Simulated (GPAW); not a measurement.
# Near-edge structure at the O K edge of ZrO2 (P4_2/nmc), part 3 of 4

How does the O K edge of ZrO2 (P4_2/nmc) move when the bonds are compressed or stretched?

GPAW 26.7.0; X-ray absorption from dipole matrix elements to empty bands, plane-wave PAW PBE.

So far. Step 4 (Spectrum with FCH, O atom 3): The hole costs E(hole) − E(ground) = 528.27 eV, and the lowest empty level of the hole cell on the spectrum's mesh lies at 11.43 eV, which puts the zero at 539.70 eV. One term is added: -8.91 eV, since the hole is spin-paired here and a spin-polarised one costs that much less in the free atom (computed apart). The photon energy is then 530.79 eV. The functional and the charged cell's background leave an error of a few eV in such absolute values.

### Step 7. Reference energy of the supercell

Level of this step: plane-wave PAW DFT, PBE, self-consistent field (GPAW).

The cell changes for the next run, so it gets a reference energy of its own.

The cell differs from the one that the last finished run ended in (a 4.982 → 5.034 Å, b 4.982 → 5.034 Å, c 6.175 → 6.240 Å).

scf.py

```python
import numpy as np
from ase import Atoms
from ase.parallel import parprint, paropen
from gpaw import GPAW, PW, FermiDirac, Mixer, MixerDif, setup_paths
from gpaw.test import gen
setup_paths.insert(0, '.')
gen('O', name='nch1s', xcname='PBE', corehole=(1, 0, 0), write_xml=True)
from gpaw.mpi import world
world.barrier()

atoms = Atoms('Zr4O8',
    cell=[[-3.55977327, 3.55977327, 0],
     [-3.55977327, -3.55977327, 0],
     [3.55977327, 0, 5.1247035]],
    scaled_positions=[[0.25, 0.75, 0.5],
     [0.75, 0.25, 0.5],
     [0, 0, 0],
     [0.5, 0.5, 0],
     [0.1485, 0.1485, 0.797],
     [0.6485, 0.6485, 0.797],
     [0.8985, 0.8985, 0.297],
     [0.3985, 0.3985, 0.297],
     [0.6015, 0.1015, 0.703],
     [0.1015, 0.6015, 0.703],
     [0.3515, 0.8515, 0.203],
     [0.8515, 0.3515, 0.203]],
    pbc=True)
atoms.calc = calc = GPAW(legacy_gpaw=True, mode=PW(500, force_complex_dtype=True), xc='PBE', setups={4: 'nch1s'},
    kpts={'size': (4, 4, 4), 'gamma': True}, occupations=FermiDirac(0.02),
    charge=0, mixer=Mixer(0.1, 5, 50), maxiter=150,
    convergence={'density': 0.0001, 'eigenstates': 1e-6}, txt='scf.txt')
energy = atoms.get_potential_energy() + calc.get_reference_energy()
ef = calc.get_fermi_level()
out = dict(energy=energy, fermi=ef, forces=atoms.get_forces().tolist())
parprint(f'all-electron energy {energy:.4f} eV, Fermi level {ef:.4f} eV')
ev = np.array([[calc.get_eigenvalues(k, s) for k in range(len(calc.get_ibz_k_points()))] for s in range(calc.get_number_of_spins())])
out['homo'], out['lumo'], out['counts'] = ev[ev < ef].max(), ev[ev > ef].min(), sorted(set((ev < ef).sum((0, 2)).tolist()))
out['filled'] = (ev[:, 0] < ef).sum(1).tolist()
import json
with paropen('out.json', 'w') as f:
    json.dump(out, f)
```

Launch:

```sh
OMP_NUM_THREADS=1 mpirun -n 4 gpaw python scf.py
```

Numbers of over 12 decimals in the logs are rounded to 6 here.

Log:

```text
Input parameters:
  convergence: {density: 0.0001,
                eigenstates: 1e-06}
  kpts: {gamma: True,
         size: (4, 4, 4)}
  maxiter: 150
  mixer: {backend: pulay,
          beta: 0.1,
          method: separate,
          nmaxold: 5,
          weight: 50}
  mode: {ecut: 500.0,
         force_complex_dtype: True,
         name: pw}
  occupations: {fixmagmom: False,
                name: fermi-dirac,
[...]
2s(2) :    -0.880545     1.081993
*s    :     0.119455
2p(4) :    -0.331818     0.878848
*p    :     0.668182
*d    :     0.000000
--------------------------------

Diagonalizing with gridspacing h=0.050

state   all-electron     PAW
-------------------------------
2s:      -0.880545    -0.881653
2p:      -0.331818    -0.335594
*d:                    0.049820
*f:                    0.077145
-------------------------------
all-electron energy -408009.8525 eV, Fermi level 8.6479 eV
[key lines of the parts left out:]
Converged after 16 iterations.
Dipole moment: (0.000014, -0.000000, 0.000017) |e|*Ang
Free energy:   -108.749056
Fermi level: 8.64794
```

Elapsed: 78 s, on 4 MPI ranks of Arm Neoverse N1, shared host; peak memory 0.28 GiB; 5.2 min of CPU time.

Reference energy: -408009.852 eV with the cores included.

### Step 8. Spectrum with FCH, O atom 3

Shorter bonds are expected to push antibonding states and scattering resonances up, and longer ones down; the cell is scaled to test that.

Changed against the first core-hole run: volume scale from 1 to 0.97.

xas.py

```python
import numpy as np
from ase import Atoms
from ase.parallel import parprint, paropen
from gpaw import GPAW, PW, FermiDirac, Mixer, MixerDif, setup_paths
from gpaw.test import gen
setup_paths.insert(0, '.')
gen('O', name='fch1s', xcname='PBE', corehole=(1, 0, 1), write_xml=True)
from gpaw.mpi import world
world.barrier()

atoms = Atoms('Zr4O8',
    cell=[[-3.55977327, 3.55977327, 0],
     [-3.55977327, -3.55977327, 0],
     [3.55977327, 0, 5.1247035]],
    scaled_positions=[[0.25, 0.75, 0.5],
     [0.75, 0.25, 0.5],
     [0, 0, 0],
     [0.5, 0.5, 0],
     [0.1485, 0.1485, 0.797],
     [0.6485, 0.6485, 0.797],
     [0.8985, 0.8985, 0.297],
     [0.3985, 0.3985, 0.297],
     [0.6015, 0.1015, 0.703],
     [0.1015, 0.6015, 0.703],
     [0.3515, 0.8515, 0.203],
     [0.8515, 0.3515, 0.203]],
    pbc=True)
atoms.calc = calc = GPAW(legacy_gpaw=True, mode=PW(500, force_complex_dtype=True), xc='PBE', setups={4: 'fch1s'},
    kpts={'size': (4, 4, 4), 'gamma': True}, occupations=FermiDirac(0.02),
    charge=0, mixer=Mixer(0.1, 5, 50), maxiter=150,
    convergence={'density': 0.0001, 'eigenstates': 1e-6}, txt='scf.txt')
energy = atoms.get_potential_energy() + calc.get_reference_energy()
ef = calc.get_fermi_level()
out = dict(energy=energy, fermi=ef, forces=atoms.get_forces().tolist())
parprint(f'all-electron energy {energy:.4f} eV, Fermi level {ef:.4f} eV')
ev = np.array([[calc.get_eigenvalues(k, s) for k in range(len(calc.get_ibz_k_points()))] for s in range(calc.get_number_of_spins())])
out['homo'], out['lumo'], out['counts'] = ev[ev < ef].max(), ev[ev > ef].min(), sorted(set((ev < ef).sum((0, 2)).tolist()))
out['filled'] = (ev[:, 0] < ef).sum(1).tolist()

from ase.units import Ha
from gpaw.xas import dipole_matrix_elements
nb = int(calc.get_number_of_electrons() / 2) + 100
top, nb = nb, nb + 8 + nb // 12
nscf = calc.fixed_density(kpts={'size': (5, 5, 5), 'gamma': True}, nbands=nb,
    convergence={'bands': top, 'eigenstates': 5e-3}, maxiter=60, txt='nscf.txt')
cell = atoms.cell.array
ops = [cell.T @ U.T @ np.linalg.inv(cell.T) for U in nscf.wfs.kd.symmetry.op_scc]
filled = [48]  # bands filled in the ground state, by spin
E = np.arange(-6, 34, 0.1)
fwhm = np.interp(E, [4, 25], [0.9, 3.5])
Y, X, zero, highest = 0, 0, 1e9, 1e9
for spin in range(nscf.get_number_of_spins()):
    wfs = nscf.wfs
    mine = wfs.bd.get_slice()  # this rank's bands
    A = dipole_matrix_elements(wfs.setups[4])
    eps = np.zeros((wfs.kd.nibzkpts, nb))
    d = np.zeros((3, A.shape[1], wfs.kd.nibzkpts, nb), complex)
    for kpt in wfs.kpt_u:
        if kpt.s == spin and 4 in kpt.P_ani:
            eps[kpt.k, mine] = kpt.eps_n * Ha
            d[:, :, kpt.k, mine] = (kpt.weight * wfs.nspins / 2) ** 0.5 * np.inner(A, kpt.P_ani[4])
    world.sum(eps)
    world.sum(d)
    T = np.einsum('amkn,bmkn->abkn', d, d.conj()).real
    T = sum(np.einsum('ai,ijkn,bj->abkn', R, T, R) for R in ops) / len(ops)
    empty = np.ones_like(eps, bool) & (np.arange(nb) >= filled[spin])
    zero, highest = min(zero, eps[empty].min()), min(highest, eps[:, top - 1].min())
    lines = [(eps, T, empty)] if spin == 0 else lines + [(eps, T, empty)]
for eps, T, empty in lines:
    f = np.einsum('aakn->akn', T).reshape(3, -1)
    x = eps.ravel() - zero
    w = np.interp(x, E, fwhm) / 2.35482
    g = np.exp(-0.5 * ((E[:, None] - x) / w) ** 2) / (w * (2 * np.pi) ** 0.5)
    Y = Y + (f * empty.ravel()) @ g.T
    X = X + (f * ~empty.ravel()) @ g.T
out.update(E=E.round(2).tolist(), xas=Y.tolist(), xes=X.tolist(), zero=zero, valid=highest - zero, nk=len(eps), nb=nb)
for i in range(0, len(E), 10):
    parprint(f'{E[i]:7.2f}', *(f'{v:10.3e}' for v in Y[:, i]))
import json
with paropen('out.json', 'w') as f:
    json.dump(out, f)
```

Launch:

```sh
OMP_NUM_THREADS=1 mpirun -n 4 gpaw python xas.py
```

Log:

```text
Input parameters:
  convergence: {density: 0.0001,
                eigenstates: 1e-06}
  kpts: {gamma: True,
         size: (4, 4, 4)}
  maxiter: 150
  mixer: {backend: pulay,
          beta: 0.1,
          method: separate,
          nmaxold: 5,
          weight: 50}
  mode: {ecut: 500.0,
         force_complex_dtype: True,
         name: pw}
  occupations: {fixmagmom: False,
                name: fermi-dirac,
[...]
*p    :    -0.062351
*d    :     0.000000
--------------------------------

Diagonalizing with gridspacing h=0.050

state   all-electron     PAW
-------------------------------
2s:      -1.608483    -1.609927
2p:      -1.062351    -1.068630
*d:                   -0.061610
*f:                   -0.013338
-------------------------------
all-electron energy -407481.9463 eV, Fermi level 9.0964 eV
[...]
32.00  5.789e-05  4.115e-05  5.096e-05
  33.00  5.951e-05  4.302e-05  5.035e-05
[key lines of the parts left out:]
Converged after 19 iterations.
Dipole moment: (0.463404, -0.000000, 0.365123) |e|*Ang
Free energy:   -135.641839
Fermi level: 9.09644
```

Elapsed: 4.5 min, on 4 MPI ranks; peak memory 0.46 GiB.

| E (eV) | first run | this run |
| --- | --- | --- |
| -2.0 | 0.00 | 0.00 |
| -1.0 | 0.00 | 0.00 |
| 0.0 | 0.46 | 0.41 |
| 1.0 | 1.67 | 1.79 |
| 2.0 | 0.38 | 0.27 |
| 3.0 | 1.92 | 1.63 |
| 4.0 | 2.51 | 2.72 |
| 5.0 | 0.99 | 1.20 |
| 6.0 | 0.64 | 0.74 |
| 7.0 | 0.59 | 0.59 |
| 8.0 | 0.46 | 0.45 |
| 9.0 | 0.44 | 0.34 |
| 10.0 | 1.01 | 0.81 |
| 11.0 | 1.28 | 1.28 |
| 12.0 | 1.26 | 1.32 |
| 13.0 | 1.17 | 1.22 |
| 14.0 | 0.99 | 1.03 |
| 15.0 | 0.91 | 0.91 |
| 16.0 | 0.90 | 0.90 |
| 17.0 | 0.76 | 0.80 |
| 18.0 | 0.63 | 0.64 |
| 19.0 | 0.68 | 0.63 |
| 20.0 | 0.84 | 0.78 |
| 21.0 | 0.95 | 0.94 |
| 22.0 | 0.94 | 0.97 |
| 23.0 | 0.84 | 0.88 |
| 24.0 | 0.72 | 0.76 |
| 25.0 | 0.64 | 0.67 |
| 26.0 | 0.59 | 0.61 |
| 27.0 | 0.58 | 0.59 |
| 28.0 | 0.59 | 0.59 |
| 29.0 | 0.62 | 0.59 |
| 30.0 | 0.69 | 0.63 |
| 31.0 | 0.78 | 0.72 |
| 32.0 | 0.83 | 0.80 |

Against the first run the r.m.s. difference is 11 %. The highest intensity below 16 eV goes from 3.7 eV (2.73) to 3.9 eV (2.75).

The photon energy of the zero moves by +0.10 eV.

### Step 9. Supercell without a hole, the energy reference

The cell changes for the next run, so it gets a reference energy of its own.

The cell differs from the one that the last finished run ended in (a 5.034 → 5.136 Å, b 5.034 → 5.136 Å, c 6.240 → 6.366 Å).

scf.py, as its differences from that of step 7:

```diff
@@ -11,5 +11,5 @@
 atoms = Atoms('Zr4O8',
-    cell=[[-3.55977327, 3.55977327, 0],
-     [-3.55977327, -3.55977327, 0],
-     [3.55977327, 0, 5.1247035]],
+    cell=[[-3.63170727, 3.63170727, 0],
+     [-3.63170727, -3.63170727, 0],
+     [3.63170727, 0, 5.22826076]],
     scaled_positions=[[0.25, 0.75, 0.5],
```

Launch:

```sh
OMP_NUM_THREADS=1 mpirun -n 4 gpaw python scf.py
```

Log:

```text
Input parameters:
  convergence: {density: 0.0001,
                eigenstates: 1e-06}
  kpts: {gamma: True,
         size: (4, 4, 4)}
  maxiter: 150
  mixer: {backend: pulay,
          beta: 0.1,
          method: separate,
          nmaxold: 5,
          weight: 50}
  mode: {ecut: 500.0,
         force_complex_dtype: True,
         name: pw}
  occupations: {fixmagmom: False,
                name: fermi-dirac,
[...]
2s(2) :    -0.880545     1.081993
*s    :     0.119455
2p(4) :    -0.331818     0.878848
*p    :     0.668182
*d    :     0.000000
--------------------------------

Diagonalizing with gridspacing h=0.050

state   all-electron     PAW
-------------------------------
2s:      -0.880545    -0.881653
2p:      -0.331818    -0.335594
*d:                    0.049820
*f:                    0.077145
-------------------------------
all-electron energy -408010.0382 eV, Fermi level 7.8895 eV
[key lines of the parts left out:]
Converged after 19 iterations.
Dipole moment: (0.000016, 0.000000, -0.000014) |e|*Ang
Free energy:   -108.934721
Fermi level: 7.88952
```

Elapsed: 90 s, on 4 MPI ranks; peak memory 0.28 GiB; 6 min of CPU time.

Reference energy: -408010.038 eV with the cores included.

### Step 10. Spectrum with FCH, O atom 3

Shorter bonds are expected to push antibonding states and scattering resonances up, and longer ones down; the cell is scaled to test that.

Changed against the first core-hole run: volume scale from 1 to 1.03.

xas.py, as its differences from that of step 8:

```diff
@@ -11,5 +11,5 @@
 atoms = Atoms('Zr4O8',
-    cell=[[-3.55977327, 3.55977327, 0],
-     [-3.55977327, -3.55977327, 0],
-     [3.55977327, 0, 5.1247035]],
+    cell=[[-3.63170727, 3.63170727, 0],
+     [-3.63170727, -3.63170727, 0],
+     [3.63170727, 0, 5.22826076]],
     scaled_positions=[[0.25, 0.75, 0.5],
@@ -41,3 +41,3 @@
 from gpaw.xas import dipole_matrix_elements
-nb = int(calc.get_number_of_electrons() / 2) + 100
+nb = int(calc.get_number_of_electrons() / 2) + 105
 top, nb = nb, nb + 8 + nb // 12
```

Launch:

```sh
OMP_NUM_THREADS=1 mpirun -n 4 gpaw python xas.py
```

Log:

```text
Input parameters:
  convergence: {density: 0.0001,
                eigenstates: 1e-06}
  kpts: {gamma: True,
         size: (4, 4, 4)}
  maxiter: 150
  mixer: {backend: pulay,
          beta: 0.1,
          method: separate,
          nmaxold: 5,
          weight: 50}
  mode: {ecut: 500.0,
         force_complex_dtype: True,
         name: pw}
  occupations: {fixmagmom: False,
                name: fermi-dirac,
[...]
*p    :    -0.062351
*d    :     0.000000
--------------------------------

Diagonalizing with gridspacing h=0.050

state   all-electron     PAW
-------------------------------
2s:      -1.608483    -1.609927
2p:      -1.062351    -1.068630
*d:                   -0.061610
*f:                   -0.013338
-------------------------------
all-electron energy -407481.4238 eV, Fermi level 8.3467 eV
[...]
32.00  5.941e-05  4.314e-05  5.034e-05
  33.00  5.506e-05  3.997e-05  4.440e-05
[key lines of the parts left out:]
Converged after 20 iterations.
Dipole moment: (0.472305, 0.000000, 0.377207) |e|*Ang
Free energy:   -135.119354
Fermi level: 8.34670
```

Wall time 4.7 min (4 MPI ranks); peak memory 0.47 GiB.

| E (eV) | first run | this run |
| --- | --- | --- |
| -2.0 | 0.00 | 0.00 |
| -1.0 | 0.00 | 0.00 |
| 0.0 | 0.46 | 0.51 |
| 1.0 | 1.67 | 1.54 |
| 2.0 | 0.38 | 0.54 |
| 3.0 | 1.92 | 2.20 |
| 4.0 | 2.51 | 2.19 |
| 5.0 | 0.99 | 0.83 |
| 6.0 | 0.64 | 0.58 |
| 7.0 | 0.59 | 0.59 |
| 8.0 | 0.46 | 0.47 |
| 9.0 | 0.44 | 0.58 |
| 10.0 | 1.01 | 1.15 |
| 11.0 | 1.28 | 1.24 |
| 12.0 | 1.26 | 1.21 |
| 13.0 | 1.17 | 1.13 |
| 14.0 | 0.99 | 0.96 |
| 15.0 | 0.91 | 0.91 |
| 16.0 | 0.90 | 0.87 |
| 17.0 | 0.76 | 0.72 |
| 18.0 | 0.63 | 0.64 |
| 19.0 | 0.68 | 0.73 |
| 20.0 | 0.84 | 0.88 |
| 21.0 | 0.95 | 0.95 |
| 22.0 | 0.94 | 0.90 |
| 23.0 | 0.84 | 0.80 |
| 24.0 | 0.72 | 0.69 |
| 25.0 | 0.64 | 0.61 |
| 26.0 | 0.59 | 0.58 |
| 27.0 | 0.58 | 0.58 |
| 28.0 | 0.59 | 0.60 |
| 29.0 | 0.62 | 0.66 |
| 30.0 | 0.69 | 0.76 |
| 31.0 | 0.78 | 0.83 |
| 32.0 | 0.83 | 0.82 |

The scaled spectrum changes by 10 % r.m.s. The highest intensity below 16 eV goes from 3.7 eV (2.73) to 3.5 eV (2.71).

The photon energy of the zero moves by -0.10 eV.

### Step 11. Supercell without a hole, the energy reference

The cell changes for the next run, so it gets a reference energy of its own.

The cell differs from the one that the last finished run ended in (a 5.136 → 5.185 Å, b 5.136 → 5.185 Å, c 6.366 → 6.427 Å).

scf.py, as its differences from that of step 9:

```diff
@@ -11,5 +11,5 @@
 atoms = Atoms('Zr4O8',
-    cell=[[-3.63170727, 3.63170727, 0],
-     [-3.63170727, -3.63170727, 0],
-     [3.63170727, 0, 5.22826076]],
+    cell=[[-3.66662967, 3.66662967, 0],
+     [-3.66662967, -3.66662967, 0],
+     [3.66662967, 0, 5.27853558]],
     scaled_positions=[[0.25, 0.75, 0.5],
```

Launch:

```sh
OMP_NUM_THREADS=1 mpirun -n 4 gpaw python scf.py
```

Log:

```text
Input parameters:
  convergence: {density: 0.0001,
                eigenstates: 1e-06}
  kpts: {gamma: True,
         size: (4, 4, 4)}
  maxiter: 150
  mixer: {backend: pulay,
          beta: 0.1,
          method: separate,
          nmaxold: 5,
          weight: 50}
  mode: {ecut: 500.0,
         force_complex_dtype: True,
         name: pw}
  occupations: {fixmagmom: False,
                name: fermi-dirac,
[...]
2s(2) :    -0.880545     1.081993
*s    :     0.119455
2p(4) :    -0.331818     0.878848
*p    :     0.668182
*d    :     0.000000
--------------------------------

Diagonalizing with gridspacing h=0.050

state   all-electron     PAW
-------------------------------
2s:      -0.880545    -0.881653
2p:      -0.331818    -0.335594
*d:                    0.049820
*f:                    0.077145
-------------------------------
all-electron energy -408009.8594 eV, Fermi level 7.5471 eV
[key lines of the parts left out:]
Converged after 21 iterations.
Dipole moment: (0.000027, -0.000000, 0.000038) |e|*Ang
Free energy:   -108.755916
Fermi level: 7.54710
```

The job ended after 100 s (4 MPI ranks; peak memory 0.28 GiB; 6.7 min of CPU time).

Reference energy: -408009.859 eV with the cores included.

[end of part 3 of 4]

[Banner, clock and machine lines of the logs are left out without a mark of their own.]

[Logs are printed without paths, hosts, clocks, repeated set-up lines and the standing remarks that a program may print on its own settings, such as how far it seeks lower states.]

[Hosts, paths, dates, database ids (printed as entryN), source tags and the programs' standing remarks are cut or masked in the printed files.]

[Lists of maxima count a maximum above −3 eV only where it reaches 4 % of the highest in the window and stands out from its surroundings by 2 % of it (1.5 % where it reaches 55 %); shoulders and weaker maxima are passed over, and of the rest the first, up to two pre-edge ones and the few strongest are named.]
